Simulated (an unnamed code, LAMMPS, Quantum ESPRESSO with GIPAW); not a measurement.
# Melt-quench, DFT and GIPAW on a model aluminoborosilicate glass, part 4 of 4

LAMMPS, the unnamed code and Quantum ESPRESSO with GIPAW; PBE.

So far. Step 3 (Electric field gradients): Valence density in the bc plane at fractional x = 0.274, with atoms of Si and B and Na and O within 0.2 Å of it. It is the smooth field of the valence electrons, not physical close to the nuclei.

### 5. Magnetic response

Level of this step: DFT, PBE, plane-wave PAW (pslibrary 1.0.0 recipes), scalar-relativistic, GIPAW shieldings (Quantum ESPRESSO with GIPAW).

A weak, long-wave magnetic field induces currents, and the field that they make at each nucleus is its shielding.

Input file nmr.in:

```
&inputgipaw
  job = 'nmr'
  prefix = 'x'
  tmp_dir = './tmp/'
  restart_mode = 'from_scratch'
  verbosity = 'low'
  q_gipaw = 0.01
  spline_ps = .true.
  conv_threshold = 1.0d-12
  use_nmr_macroscopic_shape = .false.
  pawproj(1) = .true.
  pawproj(2) = .true.
  pawproj(3) = .true.
  pawproj(4) = .true.
  pawproj(5) = .true.
  pawproj(6) = .true.
/
```

Command:

```sh
$ mpirun -np 4 gipaw.x -in nmr.in > nmr.out
```

The log of the run:

```text
[banner, memory and clock lines left out]
[a note of our patched build left out]

     Parallelizing q-star over 1 images

     IMPORTANT: XC functional enforced from input :
     Exchange-correlation= PBE
                           (   1   4   3   4   0   0   0)
     Any further DFT definition will be discarded
     Please, verify this is what you really want

     Check: negative core charge=   -0.000001

     negative rho (up, down):  8.243E-05 0.000E+00
[...]
projs nearly linearly dependent: l=0  n1,n2= 1, 2  s=  0.99170024
[...]
alpha_pv=    100.5081 eV

     spline_ps is .false., expect some extrapolation errors

     q-space interpolation up to    84.00 Rydberg

     GIPAW job: nmr
     NMR macroscopic correction: no
[...]
Computing the magnetic susceptibility     isolve=0    ethr=  0.1000E-11
     Starting from scratch
     k-point #    1 of     1      pool #  1

     End of magnetic susceptibility calculation

     f-sum rule (1st term):
          -210.9863          0.1052          0.1699
             0.1147       -211.0000          0.1021
             0.1743          0.0995       -210.9594

     f-sum rule (2nd term):
            -5.9487         -0.0044          0.0118
            -0.0040         -5.9260          0.0102
             0.0121          0.0102         -5.9735

     f-sum rule (should be  -216.9173):
          -216.9350          0.1008          0.1817
             0.1107       -216.9260          0.1123
             0.1865          0.1097       -216.9329

[... susceptibilities left out ...]
     Contributions to the NMR chemical shifts: -------------------------------

     Macroscopic shape contribution in ppm:                    0.00
             0.0000          0.0000          0.0000
             0.0000          0.0000          0.0000
             0.0000          0.0000          0.0000

     Core contribution in ppm:

     Atom  1  Si  pos: (  0.284855  0.631909  0.167611)  core sigma:         837.79
     Atom  2  Si  pos: (  0.822793  0.943612  0.960845)  core sigma:         837.79
     Atom  3  Al  pos: (  0.428368  0.846797  0.429065)  core sigma:         766.76
     Atom  4  Al  pos: (  0.185422  0.988424  0.099866)  core sigma:         766.76
     Atom  5  Al  pos: (  0.782858  0.029672  0.482425)  core sigma:         766.76
     Atom  6  Al  pos: (  0.972968  0.241963  0.717792)  core sigma:         766.76
     Atom  7  B   pos: (  0.364083  0.296914  0.130399)  core sigma:         165.26
     Atom  8  B   pos: (  0.265078  0.275840  0.457411)  core sigma:         165.26
     Atom  9  B   pos: (  0.926320  0.624304  0.225310)  core sigma:         165.26
     Atom 10  B   pos: (  0.095499  0.927641  0.450692)  core sigma:         165.26
     Atom 11  B   pos: (  0.608720  0.104709  0.185621)  core sigma:         165.26
     Atom 12  B   pos: (  0.657107  0.752765  0.686729)  core sigma:         165.26
     Atom 13  Ca  pos: (  0.994141  0.283148  0.193484)  core sigma:        1265.05
     Atom 14  Ca  pos: (  0.617499  0.411372  0.426819)  core sigma:        1265.05
     Atom 15  Na  pos: (  1.045057  0.712923  0.742407)  core sigma:         377.27
     Atom 16  Na  pos: (  0.509831  0.121929  0.751498)  core sigma:         377.27
     Atom 17  Na  pos: (  0.701495  0.494607  0.918127)  core sigma:         377.27
     Atom 18  Na  pos: (  0.286296  0.436527  0.744423)  core sigma:         377.27
     Atom 19  O   pos: (  0.288082  0.180350  0.009825)  core sigma:         271.07
     Atom 20  O   pos: ( -0.002271  1.057766  0.896693)  core sigma:         271.07
     Atom 21  O   pos: (  0.618249  0.596506  0.660882)  core sigma:         271.07
     Atom 22  O   pos: (  0.109443  0.267587  0.534261)  core sigma:         271.07
     Atom 23  O   pos: (  0.945874  0.898757  0.539813)  core sigma:         271.07
[...]
Atom 41  O   pos: (  0.094231  0.597930  0.240428)  core sigma:         271.07

[...]
Atom 17  Na  pos: (  0.701495  0.494607  0.918127)  Total sigma:         536.78
[...]
Na     17    anisotropy:    -27.32    eta:    0.6188
[...]
Atom 18  Na  pos: (  0.286296  0.436527  0.744423)  Total sigma:         529.87
[...]
Na     18    anisotropy:     32.23    eta:    0.3583
[...]
Atom 19  O   pos: (  0.288082  0.180350  0.009825)  Total sigma:         203.83
[...]
O      19    anisotropy:     18.01    eta:    0.8153
[...]
Atom 20  O   pos: ( -0.002271  1.057766  0.896693)  Total sigma:         179.43
[...]
O      20    anisotropy:    -39.52    eta:    0.8591
[...]
Atom 21  O   pos: (  0.618249  0.596506  0.660882)  Total sigma:         122.56
[...]
O      21    anisotropy:   -173.68    eta:    0.7600
[...]
Atom 22  O   pos: (  0.109443  0.267587  0.534261)  Total sigma:         173.21
[...]
O      22    anisotropy:    -94.11    eta:    0.2510
[...]
Atom 23  O   pos: (  0.945874  0.898757  0.539813)  Total sigma:         175.55
[...]
O      23    anisotropy:   -108.10    eta:    0.4614
[...]
Atom 24  O   pos: (  0.879033  0.779398  0.170067)  Total sigma:         169.58
[...]
O      24    anisotropy:    -85.80    eta:    0.5708
[...]
Atom 25  O   pos: (  0.599983  0.882124  0.578684)  Total sigma:         187.00
[...]
O      25    anisotropy:    -82.59    eta:    0.3907
[...]
Atom 26  O   pos: (  0.345333  0.472498  0.058463)  Total sigma:         180.23
[...]
O      26    anisotropy:     53.46    eta:    0.6549
[...]
Atom 27  O   pos: (  0.100496  1.002169  0.297923)  Total sigma:         152.75
[...]
O      27    anisotropy:   -101.96    eta:    0.6860
[...]
Atom 28  O   pos: (  0.780314  0.188482  0.629872)  Total sigma:         197.88
[...]
O      28    anisotropy:    -26.04    eta:    0.9764
[...]
Atom 29  O   pos: (  0.760084  0.807857  0.818415)  Total sigma:         176.55
[...]
O      29    anisotropy:    -77.33    eta:    0.5058
[...]
Atom 30  O   pos: (  0.262571  0.299844  0.285773)  Total sigma:         132.67
[...]
O      30    anisotropy:     95.29    eta:    0.8171
[...]
Atom 31  O   pos: (  0.682337  0.031380  0.024007)  Total sigma:         166.69
[...]
O      31    anisotropy:     89.53    eta:    0.3405
[...]
Atom 32  O   pos: (  0.406599  0.276805  0.546238)  Total sigma:         112.06
[...]
O      32    anisotropy:   -118.85    eta:    0.8815
[...]
Atom 33  O   pos: (  0.234351  0.864474  0.530112)  Total sigma:         179.23
[...]
O      33    anisotropy:   -106.04    eta:    0.5258
[...]
Atom 34  O   pos: (  0.817190  0.503108  0.254521)  Total sigma:          80.73
[...]
O      34    anisotropy:    159.98    eta:    0.5465
[...]
Atom 35  O   pos: (  0.472985  0.995651  0.286890)  Total sigma:         185.44
[...]
O      35    anisotropy:     30.49    eta:    0.8502
[...]
Atom 36  O   pos: (  0.265065  0.792820  0.043155)  Total sigma:         202.67
[...]
O      36    anisotropy:     56.30    eta:    0.7611
[...]
Atom 37  O   pos: (  0.983496  0.411441  0.849174)  Total sigma:         171.59
[...]
O      37    anisotropy:     96.30    eta:    0.2792
[...]
Atom 38  O   pos: (  0.751053  0.134338  0.297116)  Total sigma:         169.25
[...]
O      38    anisotropy:    -40.22    eta:    0.9257
[...]
Atom 39  O   pos: (  0.414293  0.653807  0.323272)  Total sigma:         195.91
[...]
O      39    anisotropy:    -31.76    eta:    0.8125
[...]
Atom 40  O   pos: (  0.540265  0.271802  0.150631)  Total sigma:         169.26
[...]
O      40    anisotropy:     22.86    eta:    0.8975
[...]
Atom 41  O   pos: (  0.094231  0.597930  0.240428)  Total sigma:         158.37
[...]
O      41    anisotropy:    -80.35    eta:    0.7226
[...]
```

This build of gipaw.x prints that it isn't audited and that its numbers are no references by themselves.

The f-sum rule, a check on cutoff and mesh, is missed by at most 0.018 electrons on its diagonal, or 4.3e-4 an atom. Its off-diagonal terms don't vanish on a single k-point.

### 6. Sites, surroundings and shifts

To read the numbers as a spectroscopist would, each atom is sorted by its first and second neighbours.

Shifts follow from reference lines fitted to measured solids with this functional and these files. 29Si: δ = (307.6 − σ) / 1.246, zero at TMS, fitted to 11 measured sites in Al2Si2O5(OH)4, Al2SiO5, BaSiO3, Li2Si2O5, LiAlSi2O6, Mg3Si4O10(OH)2, Na2Si2O5, SiO2 and SrLi2SiO4 and others, with a scatter of 1.4 ppm (standard error over the points kept); 27Al: δ = (560.1 − σ) / 0.902, zero at aqueous Al3+, fitted to 7 measured sites in Al2O3, Al2PO4(OH)3, Al2SiO5, AlOOH, AlPO4 and Na2Al2B2O7, with a scatter of 4.0 ppm (standard error over the points kept); 11B: δ = (94.1 − σ) / 0.982, zero at BF3·OEt2, fitted to 4 measured sites in BN, Ca(BH4)2, CaB2Si2O8 and Na2Al2B2O7, with a scatter of 0.19 ppm (standard error over the points kept); 23Na: δ = (558.5 − σ) / 1.367, zero at aqueous Na+, fitted to 5 measured sites in Na2S, Na2Si2O5, NaCl, NaF and NaOH, with a scatter of 2.9 ppm (standard error over the points kept). Those crystals were relaxed in atoms and cell by the unnamed code on the PAW set used for this model (soft_1). The σ that goes into the lines is σ_iso plus the shape term of a spherical sample, 7.7 ppm here. No line is used for 43Ca: fewer than four measured compounds were at hand. The silicon line rests on four-coordinate oxides alone. NaBH4 (an ordered model of a disordered phase, 8 ppm off the line) was left out of the boron fit. Of the shifts, some of 27Al (fitted from 12.6 to 70.3 ppm) and some of 23Na (fitted from 7.17 to 49.8 ppm) lie beyond the fitted range, where the error can exceed the scatter.

The shieldings hold no macroscopic shape term. Neighbours count within bond cut-offs, each next neighbour once, also across a shared edge; Qn counts bridges to any network cation, and angles are those at anions between two network cations; modifiers count anions within a fixed reach (Li 2.6, Na and Ca 3.0, Sr 3.2, Ba 3.4, K 3.45 Å to O), and bonds to H stay out of an anion's mean; (×n) marks like atoms. Qn is a tetrahedron with n bridging anions; a number in brackets is a coordination number. C_Q is for 27Al, 11B, 23Na, 17O and 43Ca.

| atom | surroundings | further | mean bond (Å) | bridge angle (°) | σ_iso (ppm) | span (ppm) | δ_iso (ppm) | C_Q (MHz) | η_Q |
| --- | --- | --- | --- | --- | --- | --- | --- | --- | --- |
| Si1 | Q4 | next 2 Al, 2 B | 1.650 | 128 | 406.4 | 59.6 | -85.5 | - | - |
| Si2 | Q4 | next 2 Al, 3 B (an anion bridges three) | 1.648 | 147 | 424.8 | 75.2 | -100.2 | - | - |
| Al3 | Al[4] | next 1 Al, 3 B, 1 Si (an anion bridges three) | 1.779 | 129 | 488.1 | 43.7 | 71.1 | -9.35 | 0.93 |
| Al4 | Al[4] | next 1 Al, 2 B, 2 Si (an anion bridges three) | 1.806 | 132 | 495.7 | 89.1 | 62.7 | 14.01 | 0.66 |
| Al5 | Al[4] | next 2 Al, 3 B (an anion bridges three) | 1.781 | 123 | 477.4 | 53.5 | 83.0 | 10.76 | 0.23 |
| Al6 | Al[4] | next 2 Al, 1 B, 1 Si (an anion bridges three) | 1.818 | 135 | 483.4 | 124.8 | 76.3 | -13.96 | 0.93 |
| B7 | B[4] | next 1 Al, 2 B, 1 Si | 1.493 | 129 | 85.5 | 15.4 | 0.9 | 0.59 | 0.93 |
| B8 | B[3] | next 1 Al, 1 B | 1.384 | 150 | 71.5 | 39.1 | 15.1 | 2.30 | 0.33 |
| B9 | B[3] | next 2 Si | 1.374 | 147 | 73.7 | 43.2 | 12.9 | 2.36 | 0.53 |
| B10 | B[3] | next 3 Al | 1.381 | 131 | 70.2 | 5.0 | 16.4 | 2.47 | 0.06 |
| B11 | B[4] | next 2 Al, 1 B, 1 Si | 1.483 | 131 | 86.5 | 11.9 | -0.1 | 0.79 | 0.61 |
| B12 | B[3] | next 2 Al, 1 Si (an anion bridges three) | 1.392 | 154 | 71.7 | 72.2 | 14.9 | 2.22 | 0.80 |
| Ca13 | Ca[8] | - | 2.574 | - | 1073 | 110 | - | 2.74 | 0.98 |
| Ca14 | Ca[7] | - | 2.519 | - | 1101 | 161 | - | 6.10 | 0.69 |
| Na15 | Na[5] | - | 2.574 | - | 557.1 | 31.3 | -4.7 | -3.50 | 0.78 |
| Na16 | Na[5] | - | 2.434 | - | 536.3 | 37.3 | 10.6 | -5.30 | 0.97 |
| Na17 | Na[6] | - | 2.527 | - | 536.8 | 33.0 | 10.2 | 3.72 | 0.83 |
| Na18 | Na[5] | - | 2.404 | - | 529.9 | 36.1 | 15.3 | -5.45 | 0.54 |
| O19 | bridging Al-O-B | near 1 Ca, 2 Na | 1.621 | 126 | 203.8 | - | - | -5.24 | 0.28 |
| O20 | O on 3 (AlAlSi) | - | 1.879 | - | 179.4 | - | - | 3.85 | 0.79 |
| O21 | non-bridging B-O | near 1 Ca, 1 Na | 1.317 | - | 122.6 | - | - | 4.20 | 0.24 |
| O22 | bridging Al-O-B | near 1 Ca, 1 Na | 1.600 | 154 | 173.2 | - | - | -5.00 | 0.42 |
| O23 | bridging Al-O-B | near 1 Na | 1.570 | 127 | 175.6 | - | - | -4.25 | 0.82 |
| O24 | bridging B-O-Si | - | 1.502 | 150 | 169.6 | - | - | -6.89 | 0.56 |
| O25 | O on 3 (AlAlB) | near 1 Na | 1.725 | - | 187.0 | - | - | 3.71 | 0.78 |
| O26 | bridging B-O-Si | near 2 Na | 1.588 | 123 | 180.2 | - | - | -5.61 | 0.50 |
| O27 | bridging Al-O-B | near 1 Ca | 1.559 | 144 | 152.8 | - | - | -5.33 | 0.85 |
| O28 | bridging Al-O-Al | near 1 Ca, 1 Na | 1.757 | 116 | 197.9 | - | - | 2.11 | 0.75 |
| O29 | bridging B-O-Si | near 2 Na | 1.545 | 154 | 176.6 | - | - | -6.85 | 0.29 |
| O30 | bridging B-O-B | near 1 Ca | 1.450 | 145 | 132.7 | - | - | -6.95 | 0.11 |
| O31 | bridging B-O-Si | near 1 Na | 1.577 | 135 | 166.7 | - | - | -6.16 | 0.36 |
| O32 | non-bridging B-O | near 1 Ca, 2 Na | 1.350 | - | 112.1 | - | - | 3.98 | 0.56 |
| O33 | bridging Al-O-B | near 1 Na | 1.581 | 122 | 179.2 | - | - | -4.24 | 0.19 |
| O34 | non-bridging B-O | near 2 Ca, 1 Na | 1.338 | - | 80.7 | - | - | 3.99 | 0.38 |
| O35 | bridging Al-O-B | - | 1.558 | 144 | 185.4 | - | - | -5.39 | 0.41 |
| O36 | bridging Al-O-Si | near 1 Na | 1.709 | 126 | 202.7 | - | - | -4.28 | 0.53 |
| O37 | non-bridging Al-O | near 1 Ca, 3 Na | 1.734 | - | 171.6 | - | - | 1.48 | 0.79 |
| O38 | bridging Al-O-B | near 2 Ca | 1.609 | 124 | 169.2 | - | - | -4.09 | 0.62 |
| O39 | bridging Al-O-Si | near 1 Ca | 1.713 | 120 | 195.9 | - | - | -4.25 | 0.73 |
| O40 | bridging B-O-B | near 1 Ca, 1 Na | 1.466 | 121 | 169.3 | - | - | -5.56 | 0.46 |
| O41 | bridging B-O-Si | near 1 Ca | 1.536 | 144 | 158.4 | - | - | -6.21 | 0.43 |

Gathered by surroundings (P_Q = |C_Q| (1 + η²/3)^½):

| nucleus | surroundings | atoms | scale | mean (ppm) | range (ppm) | mean P_Q (MHz) |
| --- | --- | --- | --- | --- | --- | --- |
| 29Si | Q4 | 2 | δ_iso | -92.9 | -100.2 to -85.5 | - |
| 27Al | Al[4] | 4 | δ_iso | 73.3 | 62.7 to 83.0 | 13.08 |
| 11B | B[3] | 4 | δ_iso | 14.9 | 12.9 to 16.4 | 2.43 |
| 11B | B[4] | 2 | δ_iso | 0.4 | -0.1 to 0.9 | 0.75 |
| 23Na | Na[6] | 1 | δ_iso | 10.2 | - | 4.13 |
| 23Na | Na[5] | 3 | δ_iso | 7.1 | -4.7 to 15.3 | 5.21 |
| 17O | non-bridging B-O | 3 | σ_iso | 105.1 | 80.7 to 122.6 | 4.17 |
| 17O | bridging B-O-B | 2 | σ_iso | 151.0 | 132.7 to 169.3 | 6.36 |
| 17O | bridging B-O-Si | 5 | σ_iso | 170.3 | 158.4 to 180.2 | 6.54 |
| 17O | non-bridging Al-O | 1 | σ_iso | 171.6 | - | 1.63 |
| 17O | bridging Al-O-B | 7 | σ_iso | 177.0 | 152.8 to 203.8 | 5.03 |
| 17O | O on 3 (AlAlSi) | 1 | σ_iso | 179.4 | - | 4.23 |
| 17O | O on 3 (AlAlB) | 1 | σ_iso | 187.0 | - | 4.07 |
| 17O | bridging Al-O-Al | 1 | σ_iso | 197.9 | - | 2.30 |
| 17O | bridging Al-O-Si | 2 | σ_iso | 199.3 | 195.9 to 202.7 | 4.54 |
| 43Ca | Ca[8] | 1 | σ_iso | 1073 | - | 3.15 |
| 43Ca | Ca[7] | 1 | σ_iso | 1101 | - | 6.56 |

Simulated spectrum: 29Si MAS at 30 kHz, 11.7 T (99.0 MHz), lines broadened by 2 ppm; rigid lattice, with dipolar and J couplings left out.

(δ (ppm), intensity): (-76.9, 0.00), (-77.8, 0.00), (-78.7, 0.00), (-79.6, 0.01), (-80.6, 0.01), (-81.5, 0.01), (-82.4, 0.02), (-83.3, 0.07), (-84.2, 0.34), (-85.1, 0.91), (-85.5, 1.00), (-86.0, 0.80), (-87.0, 0.25), (-87.9, 0.05), (-88.8, 0.02), (-89.7, 0.01), (-90.6, 0.01), (-91.5, 0.01), (-92.4, 0.01), (-93.4, 0.01), (-94.3, 0.01), (-95.2, 0.01), (-96.1, 0.01), (-97.0, 0.02), (-97.9, 0.06), (-98.8, 0.28), (-99.8, 0.84), (-100.2, 1.00), (-100.7, 0.87), (-101.6, 0.30), (-102.5, 0.06), (-103.4, 0.02), (-104.3, 0.01), (-105.2, 0.01), (-106.2, 0.01), (-107.1, 0.00), (-108.0, 0.00), (-108.8, 0.00)

Well-separated maxima, weaker and overlapping ones left out (ppm: height): -85.5: 1.00, -100.2: 1.00.

Simulated spectrum: 27Al fast MAS, 18.8 T (208.7 MHz), central transition to second order, lines broadened by 6 ppm; rigid lattice, with dipolar and J couplings and satellite transitions left out.

δ (ppm), intensity and a bar:
```
    107.2       0.00 
    103.0       0.00 
     98.9       0.00 
     94.8       0.01 
     90.6       0.01 
     86.5       0.02 #
     82.3       0.07 ##
     78.2       0.31 #########
     74.1       0.54 ################
     69.9       0.60 ##################
     65.8       0.68 #####################
     61.7       0.86 ##########################
     57.5       1.00 ##############################
     56.8       1.00 ##############################
     53.4       0.90 ###########################
     49.2       0.64 ###################
     45.1       0.59 ##################
     41.0       0.64 ###################
     39.6       0.65 ####################
     36.8       0.61 ##################
     32.7       0.44 #############
     28.6       0.36 ###########
     24.4       0.35 ##########
     20.3       0.24 #######
     16.1       0.18 #####
     12.0       0.16 #####
      7.9       0.14 ####
      3.7       0.12 ####
     -0.4       0.07 ##
     -4.5       0.03 #
     -8.7       0.02 #
    -12.8       0.01 
    -17.0       0.00 
    -21.1       0.00 
    -25.2       0.00 
    -29.4       0.00 
    -33.5       0.00 
    -37.3       0.00
```

Well-separated maxima, weaker and overlapping ones left out (ppm: height): 56.8: 1.00, 39.6: 0.65.

### 7. Beside measured glasses

The compositions differ from the model's, so these are comparisons of like units and no test of the model as a whole.

| nucleus | unit | quantity | model, mean | atoms | measured | in | source |
| --- | --- | --- | --- | --- | --- | --- | --- |
| 11B | B[4] | δ_iso | 0.4 ppm | 2 | -0.11 ppm | industrial E-glass (calcium aluminoborosilicate) | “Effect of the nature of alkali and alkaline-earth oxides on the structure and crystallization of an aluminoborosilicate glass developed to immobilize highly concentrated nuclear waste solutions” (2009; arxiv:0912.1576) |

### 8. What came out

| Item | Value |
| --- | --- |
| non-bridging anions per network cation | 0.33 |
| share of four-coordinate boron | 2 of 6 |
| 29Si in Q4 | 2 atoms, mean δ_iso -92.9 ppm |
| 27Al, Al with 4 neighbours | 4 atoms, mean δ_iso 73.3 ppm, mean P_Q 13.08 MHz |
| 11B, B with 3 neighbours | 4 atoms, mean δ_iso 14.9 ppm, mean P_Q 2.43 MHz |
| 11B, B with 4 neighbours | 2 atoms, mean δ_iso 0.4 ppm, mean P_Q 0.75 MHz |
| 23Na, Na with 6 neighbours | 1 atom, mean δ_iso 10.2 ppm, mean P_Q 4.13 MHz |
| 23Na, Na with 5 neighbours | 3 atoms, mean δ_iso 7.1 ppm, mean P_Q 5.21 MHz |
| 17O, non-bridging B-O | 3 atoms, mean σ_iso 105.1 ppm, mean P_Q 4.17 MHz |
| 17O, bridging B-O-B | 2 atoms, mean σ_iso 151.0 ppm, mean P_Q 6.36 MHz |
| 17O, bridging B-O-Si | 5 atoms, mean σ_iso 170.3 ppm, mean P_Q 6.54 MHz |
| 17O, non-bridging Al-O | 1 atom, mean σ_iso 171.6 ppm, mean P_Q 1.63 MHz |
| 17O, bridging Al-O-B | 7 atoms, mean σ_iso 177.0 ppm, mean P_Q 5.03 MHz |
| 17O, O on 3 (AlAlSi) | 1 atom, mean σ_iso 179.4 ppm, mean P_Q 4.23 MHz |
| 17O, O on 3 (AlAlB) | 1 atom, mean σ_iso 187.0 ppm, mean P_Q 4.07 MHz |
| 17O, bridging Al-O-Al | 1 atom, mean σ_iso 197.9 ppm, mean P_Q 2.30 MHz |
| 17O, bridging Al-O-Si | 2 atoms, mean σ_iso 199.3 ppm, mean P_Q 4.54 MHz |
| 43Ca, Ca with 8 neighbours | 1 atom, mean σ_iso 1073 ppm, mean P_Q 3.15 MHz |

What this shows: The 41 atoms fall into 17 classes of surroundings; 29Si covers δ_iso -100.2 to -85.5 ppm over Q4. Higher coordination shields B: the mean shift drops by 14 ppm for each further neighbour. Planar BO3 has the far larger coupling (P_Q 2.4 against 0.8 MHz), which broadens its line and pulls it towards the narrow BO4 line, the more so the weaker the magnet. Non-bridging oxygens have smaller couplings than bridging ones (mean P_Q 3.5 against 5.4 MHz), as their bonds to the modifiers are more ionic. The cell shrank by 11.4 % in volume. The model's mean 11B shift in B[4] lies 0.5 ppm from the measured value. The shares of structural units belong to this one small cell, cooled at 50 K/ps, and are not those of a real glass; strain and the lack of motion tend to raise C_Q of tetrahedral and modifier sites. Non-bridging oxygen on aluminium is rare in real glasses unless modifiers are in large excess, and a fast quench makes more of it. In tests on four oxide crystals this set-up gave field gradients 4 to 9 % above those of a second PAW code at oxygen, and 6 % below at Al in corundum. Semilocal functionals place the empty d states of Ca too low, which deshields neighbouring O and F too much. The response used a single k-point, (¼, ¼, ¼). In tests on three oxide cells of about 25 atoms that left errors of 1 to 3.5 ppm on Si and Al, under 1 ppm on B, Li and H and 5 to 12 ppm on O (r.m.s., against a shifted 2×2×2 mesh); other nuclei were not tested. Spans missed by up to 10 ppm on Si and Al and by tens of ppm on O, so none are given for anions.

[Banner, clock, file and message-heading lines were taken out of the pw.x and gipaw.x logs.]

[Logs are printed without paths, hosts, clocks, repeated set-up lines and the standing remarks that a program may print on its own settings, such as how far it seeks lower states.]

[Hosts, paths, dates, database ids (printed as entryN), source tags and the programs' standing remarks are cut or masked in the printed files.]

[Where a shifted k mesh is named, it is that of the shielding runs; field gradients and relaxations by the unnamed code can have run on the unshifted mesh.]

[This study's Quantum ESPRESSO runs used a patched development version (8.0dev).]
